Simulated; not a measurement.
# Li9S3N (Pm-3m): V_S, q = +2

Wanted: the geometry of V_S at charge +2 in Li9S3N (Pm-3m), and the states that it brings. We take a cell of 104 host atoms with 1 S taken out.

Calculated with an electronic-structure code; plane-wave PAW DFT, PBEsol; relaxation and single points of a defect supercell at fixed charge in a uniform background.

**1. Set-up**

The cell holds 103 atoms: 72 Li, 23 S and 8 N. Cell: a = 10.909 Å, b = 10.909 Å, c = 10.909 Å, α = 90.0°, β = 90.0°, γ = 90.0°. It derives from Li9S3N (space group Pm-3m). Nearest the centre at fractional (0.250, 0.500, 0.750): Li16 at 2.48 Å, Li19 at 2.48 Å, Li44 at 2.48 Å, Li40 at 2.48 Å, Li48 at 2.48 Å, Li41 at 2.48 Å, Li17 at 2.48 Å, Li21 at 2.48 Å. The cell carries charge +2.

Screening for the image-charge correction: ε∞ = 4.54, ε0 = 11.18, from a response run on this crystal (DFPT, PBEsol) at that run's own cell.

The cell's shortest repeat is 10.9 Å.

**2. Relaxation, PBEsol**

Random displacements of about 0.05 Å break the site symmetry at the start, so that the relaxation can reach a distorted minimum if there is one. Forces are taken at one point at (¼, ¼, ¼). The cell holds 2 electrons fewer than the neutral one, with a uniform background that keeps it neutral on the whole.

qp2.relax/input.yaml reads:

```yaml
crystal:
  lattice:
    - [5.45472802, 0.0, 0.0]
    - [0.0, 5.45472802, 0.0]
    - [0.0, 0.0, 5.45472802]
  atoms:
    - { symbol: Li, position: [0.78303726, 0.21696274, 0.78303726] }
    - { symbol: Li, position: [0.21696274, 0.21696274, 0.21696274] }
    - { symbol: Li, position: [0.78303726, 0.78303726, 0.78303726] }
    - { symbol: Li, position: [0.21696274, 0.78303726, 0.21696274] }
    - { symbol: Li, position: [0.78303726, 0.21696274, 0.21696274] }
    - { symbol: Li, position: [0.78303726, 0.78303726, 0.21696274] }
    - { symbol: Li, position: [0.5, 0.5, 0.5] }
    - { symbol: Li, position: [0.21696274, 0.78303726, 0.78303726] }
    - { symbol: Li, position: [0.21696274, 0.21696274, 0.78303726] }
    - { symbol: S, position: [0.5, 0.5, 0.0] }
    - { symbol: S, position: [0.0, 0.5, 0.5] }
    - { symbol: S, position: [0.5, 0.0, 0.5] }
    - { symbol: "N", position: [0.0, 0.0, 0.0] }
  supercell: [2, 2, 2]
  defects: [{ vacancy: 50 }]
total_charge: 2
basis:
  ecutwfc: 420
  xc_grid: 2
hamiltonian:
  xc: pbesol
kpoints:
  mp_grid: { grid: [1, 1, 1], shift: [0.25, 0.25, 0.25] }
scf:
  occupations: { method: fixed }
  max_iter: 60
output:
  forces: true
  charged_corrections: { epsilon: 4.54, static_epsilon: 11.18 }
relax:
  f_tol: 0.02
  max_steps: 80
  random_displacement: { amplitude: 0.05, seed: 3789 }
checkpoint:
  write: "../qp2.relax.run"
  compress: false
  write_wavefunctions: true
  write_every: 100000
```

On the command line:

```console
$ dft run input.yaml --threads 4 --pin off --max-ram 7536MiB --backend cpu --events-out ev --progress --plain --runs-dir out
```

Numbers of over 12 decimals in the logs are rounded to 6 here.

Log:

```text
[... repeated set-up lines and file paths are left out, and long positions are rounded to six places ...]
Engine: dft, x86_64-unknown-linux-gnu
Pseudopotentials: kind: paw
Pseudopotential: Li, paw, valence charge 3, recommended cutoff 420 eV (normal), Li.paw
Pseudopotential: S, paw, valence charge 6, recommended cutoff 420 eV (normal), S.paw
Pseudopotential: N, paw, valence charge 5, recommended cutoff 420 eV (normal), N.paw
Functional definition: PBEsol
  exchange = pbesol_x
  correlation = pbesol_c
Crystal: 103 atoms, lattice volume = 1298.402 Å³
Basis set: ecut = 420 eV, 25413 PW (Γ), exchange–correlation on 150×150×150 points (8 copies of the dense FFT grid, shifted against one another)
Bands: 299, of which v1, the nominal top of the filled ones, is band 196 counted from 1 (195 counted from 0)
Symmetry: 1 space group operations
k-points: 1
Non-local potential: Li, projectors of the file, l = 0: 3, l = 1: 2, l = 2: 1
Non-local potential: S, projectors of the file, l = 0: 2, l = 1: 2, l = 2: 2
Non-local potential: N, projectors of the file, l = 0: 2, l = 1: 2, l = 2: 1
PAW form: soft (Blöchl's): semilocal exchange-correlation on the pseudo side does not see the compensation charge
PAW frozen core: S, regenerated for the run's functional, and the local potential with it (the file was generated under x = pbe(κ = 0.804, μ = 0.219515), c = pbe(β = 0.066725))
PAW frozen core: N, regenerated for the run's functional, and the local potential with it (the file was generated under x = pbe(κ = 0.804, μ = 0.219515), c = pbe(β = 0.066725))
PAW one-centre angular grid: Li, 110 points (default); XC on 64 Gauss nodes
PAW one-centre angular grid: S, 110 points (default); XC on 64 Gauss nodes
PAW one-centre angular grid: N, 110 points (default); XC on 64 Gauss nodes
Initial density: superposition of atomic densities (neutral atoms scaled as one to the charged cell's electrons: chi_scale 0, normalization atom), corrected by the library's trained network
Initial wavefunctions: pseudopotential atomic-orbital guess
Functional: x = pbesol(κ = 0.804, μ = 0.123457), c = pbesol(β = 0.046)
SCF iter   1: F=—  HF=-38111.414815 eV  |F-HF|=—  |Δ(HF+E_count)|=         —  Δρ=6.32e-3  dr2=5.50e0  ethr=1.77e-3  ⟨swp⟩=4.0  Hψ=918  notcnv=0  defer=99
preconditioner: auto → Resta (q_TF=auto, 2.235 Å⁻¹)  ε∞=3.3  [insulator: Δε(μ)=1.195 eV  Ē_g=10.707 eV  n_scr=250 (ndim 8)  ℏωp=16.2 eV  f_vac=0.000  ε∞_Penn≈3.3]
SCF iter   2: F=—  HF=-38110.157947 eV  |F-HF|=—  |Δ(HF+E_count)|=    1.26e0  Δρ=3.91e-3  dr2=8.04e-1  ethr=1.40e-3  ⟨swp⟩=3.0  Hψ=339  notcnv=0  defer=100
SCF iter   3: F=—  HF=-38109.971512 eV  |F-HF|=—  |Δ(HF+E_count)|=   1.86e-1  Δρ=2.21e-3  dr2=1.36e-1  ethr=2.05e-4  ⟨swp⟩=3.0  Hψ=310  notcnv=0  defer=101
SCF iter   4: F=—  HF=-38109.976502 eV  |F-HF|=—  |Δ(HF+E_count)|=   4.99e-3  Δρ=2.78e-3  dr2=2.19e-1  ethr=3.48e-5  ⟨swp⟩=2.0  Hψ=410  notcnv=0  defer=101
SCF iter   5: F=—  HF=-38109.952985 eV  |F-HF|=—  |Δ(HF+E_count)|=   2.35e-2  Δρ=1.10e-3  dr2=4.15e-2  ethr=3.48e-5  ⟨swp⟩=2.0  Hψ=305  notcnv=0  defer=101
SCF iter   6: F=—  HF=-38109.946936 eV  |F-HF|=—  |Δ(HF+E_count)|=   6.05e-3  Δρ=4.59e-4  dr2=1.09e-2  ethr=1.06e-5  ⟨swp⟩=2.0  Hψ=305  notcnv=0  defer=101
SCF iter   7: F=—  HF=-38109.945899 eV  |F-HF|=—  |Δ(HF+E_count)|=   1.04e-3  Δρ=2.10e-4  dr2=1.82e-3  ethr=2.78e-6  ⟨swp⟩=2.0  Hψ=229  notcnv=0  defer=101
SCF iter   8: F=—  HF=-38109.944720 eV  |F-HF|=—  |Δ(HF+E_count)|=   1.18e-3  Δρ=1.05e-4  dr2=3.69e-4  ethr=4.64e-7  ⟨swp⟩=2.0  Hψ=307  notcnv=0  defer=101
SCF iter   9: F=—  HF=-38109.944695 eV  |F-HF|=—  |Δ(HF+E_count)|=   2.45e-5  Δρ=5.54e-5  dr2=7.64e-5  ethr=9.41e-8  ⟨swp⟩=2.0  Hψ=298  notcnv=0  defer=101
SCF iter  10: F=—  HF=-38109.944692 eV  |F-HF|=—  |Δ(HF+E_count)|=   2.93e-6  Δρ=2.71e-5  dr2=1.54e-5  ethr=1.95e-8  ⟨swp⟩=2.0  Hψ=303  notcnv=0  defer=101
SCF iter  11: F=-38109.944691 eV  HF=-38109.944692 eV  |F-HF|=7.75e-7  |Δ(HF+E_count)|=   7.00e-7  Δρ=1.10e-5  dr2=2.09e-6  ethr=2.55e-9  ⟨swp⟩=3.0  Hψ=599  notcnv=0
SCF 1 converged in 11 iterations: F = -38109.944691 eV  dr2 = 2.09e-6
  greatest PAW one-centre occupation: 1.000 electrons in one spin orbital (limit 2), on the Li atom at site 31 (counted from 0), in its partial waves of l = 0
relax step   1: F+E_penalty+E_count = -38109.94469100 eV  Δ(F+E_penalty+E_count) = +0.000e0 eV  max|allowed force component| = 1.034e0 eV/Å  Δτ_max = 0.0000 Å  (11 SCF iters, dr2 threshold 1.00e-5 eV, accepted)
[... the SCF cycles and remarks between the steps are left out from here to the last step ...]
relax step   2: F+E_penalty+E_count = -38111.43624769 eV  Δ(F+E_penalty+E_count) = -1.492e0 eV  max|allowed force component| = 5.026e-1 eV/Å  Δτ_max = 0.1951 Å  (7 SCF iters, dr2 threshold 6.68e-5 eV, accepted)
relax step   3: F+E_penalty+E_count = -38111.97147421 eV  Δ(F+E_penalty+E_count) = -5.352e-1 eV  max|allowed force component| = 2.132e-1 eV/Å  Δτ_max = 0.1994 Å  (7 SCF iters, dr2 threshold 1.58e-5 eV, accepted)
relax step   4: F+E_penalty+E_count = -38112.05816466 eV  Δ(F+E_penalty+E_count) = -8.669e-2 eV  max|allowed force component| = 2.744e-2 eV/Å  Δτ_max = 0.0516 Å  (6 SCF iters, dr2 threshold 8.18e-6 eV, accepted)
SCF iter   1: F=—  HF=-38112.062430 eV  |F-HF|=—  |Δ(HF+E_count)|=         —  Δρ=4.93e-4  dr2=6.99e-3  ethr=1.78e-5  ⟨swp⟩=5.0  Hψ=476  notcnv=0  defer=101
SCF iter   2: F=—  HF=-38112.061338 eV  |F-HF|=—  |Δ(HF+E_count)|=   1.09e-3  Δρ=2.49e-4  dr2=9.41e-4  ethr=1.78e-6  ⟨swp⟩=2.0  Hψ=320  notcnv=0  defer=100
SCF iter   3: F=—  HF=-38112.061266 eV  |F-HF|=—  |Δ(HF+E_count)|=   7.16e-5  Δρ=1.28e-4  dr2=2.44e-4  ethr=2.40e-7  ⟨swp⟩=2.0  Hψ=298  notcnv=0  defer=98
SCF iter   4: F=—  HF=-38112.061223 eV  |F-HF|=—  |Δ(HF+E_count)|=   4.32e-5  Δρ=4.13e-5  dr2=2.34e-5  ethr=6.24e-8  ⟨swp⟩=2.0  Hψ=298  notcnv=0  defer=98
SCF iter   5: F=—  HF=-38112.060369 eV  |F-HF|=—  |Δ(HF+E_count)|=   8.54e-4  Δρ=8.42e-6  dr2=1.85e-6  ethr=5.97e-9  ⟨swp⟩=2.0  Hψ=397  notcnv=0  defer=98
SCF iter   6: F=—  HF=-38112.060370 eV  |F-HF|=—  |Δ(HF+E_count)|=   7.77e-7  Δρ=5.92e-6  dr2=6.83e-7  ethr=4.71e-10  ⟨swp⟩=2.0  Hψ=302  notcnv=0  defer=98
SCF iter   7: F=—  HF=-38112.060370 eV  |F-HF|=—  |Δ(HF+E_count)|=   2.32e-8  Δρ=2.89e-6  dr2=1.58e-7  ethr=1.74e-10  ⟨swp⟩=2.0  Hψ=302  notcnv=0  defer=98
SCF iter   8: F=-38112.060370 eV  HF=-38112.060370 eV  |F-HF|=3.22e-9  |Δ(HF+E_count)|=   4.11e-9  Δρ=6.49e-7  dr2=1.31e-8  ethr=2.55e-11  ⟨swp⟩=3.0  Hψ=600  notcnv=0
SCF 5 converged in 8 iterations: F = -38112.060370 eV  dr2 = 1.31e-8
relax step   5: F+E_penalty+E_count = -38112.06037002 eV  Δ(F+E_penalty+E_count) = -2.205e-3 eV  max|allowed force component| = 7.913e-3 eV/Å  Δτ_max = 0.0186 Å  (8 SCF iters, accepted)
NSCF: frozen V_eff on 1 k-points
the band table was solved once a step of the walk had ended and its energy, with any forces and stress, was formed, with the checks that follow a solve (1494 applications of the Hamiltonian). They found nothing against the state; [...]
SCF converged after 8 iterations
Free energy (F): -38112.060370 eV
Harris-Foulkes:  -38112.060370 eV  (|F-HF|=3.22e-9)
Internal energy: -38112.060370 eV  (E = F + TS)
E sigma→0 (E₀):  -38112.060370 eV
Fermi energy:    3.480331 eV
--- Per-component energies (eV) ---
  E_band       = -5982.788262
  E_kinetic    = 5128.052857
  E_local      = -13215.555643  (includes V_loc(G=0)·N_el)
  E_nonlocal   = -1364.680392
  E_hartree    = 4117.190987
  E_xc         = -3487.352807
  E_vxc        = -3658.097704  (∫ρ·V_xc dr)
  E_paw        = -15826.108579  (= ΣΔE_a)
  E_vpaw       = -1106.888524  (= ΣTr[D̂ρ^β])
  E_aug_tail   = 0.002170  (compensation charges beyond the density's cutoff)
  E_ewald      = -13465.258587
  E_core_change = 1.649625  (= ΣΔE_core)
  E_smearing   = -0.000000  (= −TS)
  E_closure    = -0.000000  (closes the sum)
  E_deformation_potential = 27.730483  (in the stress; not in F)
  Σ components = -38112.060370   (vs F -38112.060370, Δ=0.00e0)
--- Forces (eV/Å), atoms counted from 1 ---
  atom   1  Li    -0.00464262    -0.00238961    -0.00372594
  atom   2  Li    -0.00225008    -0.00038432    -0.00372541
  [... 13 atoms left out ...]
  atom  16  Li    -0.00069859     0.00289274    -0.00066185
  atom  17  Li     0.00031879     0.00282904     0.00172417
  [... 1 atom left out ...]
  atom  19  Li    -0.00761419    -0.00187997    -0.00525568
  atom  20  Li     0.00018315    -0.00645899     0.00017878
  atom  21  Li    -0.00508599    -0.00071976    -0.00688089
  [... 18 atoms left out ...]
  atom  40  Li    -0.00153961    -0.00417984     0.00039369
  atom  41  Li    -0.00147214    -0.00228189     0.00080037
  [... 2 atoms left out ...]
  atom  44  Li     0.00741809     0.00226488     0.00791136
  [... 1 atom left out ...]
  atom  46  Li    -0.00029183     0.00533170    -0.00085351
  [... 1 atom left out ...]
  atom  48  Li     0.00791271     0.00092739     0.00664652
  [... 55 atoms left out ...]
  max |Σ_I F_I| component: 7.11e-6 eV/Å
--- Charged-cell corrections in eV (Makov–Payne, q = +2.000 e, ε = 11.180) ---
  F (periodic)     = -38112.060370  (uncorrected; the corrections below are reported, never added to it)
  E_corr1          = +0.669949  (monopole, q²α_M/2εL)
  F Makov-Payne    = -38111.390421  (F + E_corr1; no measured alignment; for a localised charge, not one spread in a band: unchecked)
  no potential alignment in this run, which stands beside a crystal: run the host's input off dft write-host-input, and read the two finished runs by dft place-levels (neither reads a slab, a wire or a sheet, whose cell leaves a vacuum)
--- Band table (eV) ---
  k-point 0: bands = ["-41.6916", "-41.6912", "-41.6458", "-41.6454", [... 291 left out ...] "11.6226", "11.6259", "11.6309", "11.7227"]
--- Relaxed structure (5 steps of the walk, 5 accepted, 0 SCFs on fresh bases) ---
  F+E_penalty+E_count = -38112.06037002 eV   max|allowed force component| = 7.913e-3 eV/Å
  atoms:
    - { symbol: Li, position: [0.392192, 0.108856, 0.391325] }
    - { symbol: Li, position: [0.107103, 0.108410, 0.108951] }
    [... 13 atoms left out ...]
    - { symbol: Li, position: [0.405293, 0.379009, 0.905557] }
    - { symbol: Li, position: [0.094282, 0.379158, 0.594495] }
    [... 1 atom left out ...]
    - { symbol: Li, position: [0.405339, 0.379428, 0.594849] }
    - { symbol: Li, position: [0.249665, 0.228964, 0.749962] }
    - { symbol: Li, position: [0.094625, 0.379408, 0.905601] }
    [... 18 atoms left out ...]
    - { symbol: Li, position: [0.405117, 0.621453, 0.905365] }
    - { symbol: Li, position: [0.094158, 0.621567, 0.594375] }
    [... 2 atoms left out ...]
    - { symbol: Li, position: [0.404639, 0.621074, 0.594349] }
    [... 1 atom left out ...]
    - { symbol: Li, position: [0.249700, 0.771764, 0.750006] }
    [... 1 atom left out ...]
    - { symbol: Li, position: [0.094100, 0.621100, 0.904897] }
    [... 55 atoms left out ...]
```

It took 67 s on 4 threads of Intel Xeon 6975P-C (Granite Rapids), shared host; peak memory 2.4 GiB.

The steps of the relaxation:

| step | energy less that of the first step (eV) | largest force component (eV/Å) |
| --- | --- | --- |
| 1 | 0.0000 | 1.0341 |
| 2 | -1.4916 | 0.5026 |
| 3 | -2.0268 | 0.2132 |
| 4 | -2.1135 | 0.0274 |
| 5 | -2.1157 | 0.0079 |

The atoms that moved most (Å, from the sites as typed, ahead of the random displacement, the mean shift of all atoms taken out):

| atom | dx | dy | dz | length |
| --- | --- | --- | --- | --- |
| Li16 | 0.154 | -0.140 | 0.154 | 0.259 |
| Li41 | -0.153 | 0.139 | -0.153 | 0.257 |
| Li40 | 0.152 | 0.138 | 0.152 | 0.255 |
| Li17 | -0.151 | -0.138 | -0.152 | 0.255 |
| Li19 | 0.154 | -0.135 | -0.148 | 0.253 |
| Li21 | -0.148 | -0.136 | 0.154 | 0.253 |
| Li48 | -0.153 | 0.134 | 0.147 | 0.251 |
| Li44 | 0.147 | 0.134 | -0.154 | 0.251 |

The largest force component ends at 0.0079 eV/Å, within the tolerance of 0.02 eV/Å. The energy fell by 2.12 eV, counted from the randomly displaced start.

Neighbours of the ideal centre at the end:

| atom | distance (Å) |
| --- | --- |
| Li19 | 2.733 |
| Li44 | 2.734 |
| Li21 | 2.736 |
| Li40 | 2.737 |
| Li16 | 2.737 |
| Li48 | 2.737 |
| Li17 | 2.739 |
| Li41 | 2.744 |

(Continued in part 2 of 2.)

[Logs are printed without paths, hosts, clocks, repeated set-up lines and the standing remarks that a program may print on its own settings, such as how far it seeks lower states.]

[Hosts, paths, dates, database ids (printed as entryN), source tags and the programs' standing remarks are cut or masked in the printed files.]

[A defect's name tells the site on which it was built; relaxed atoms can leave that site.]

[For some hosts the program warned that the k-mesh of the response run may be too coarse for force constants and the static dielectric constant; such warnings are not shown here.]
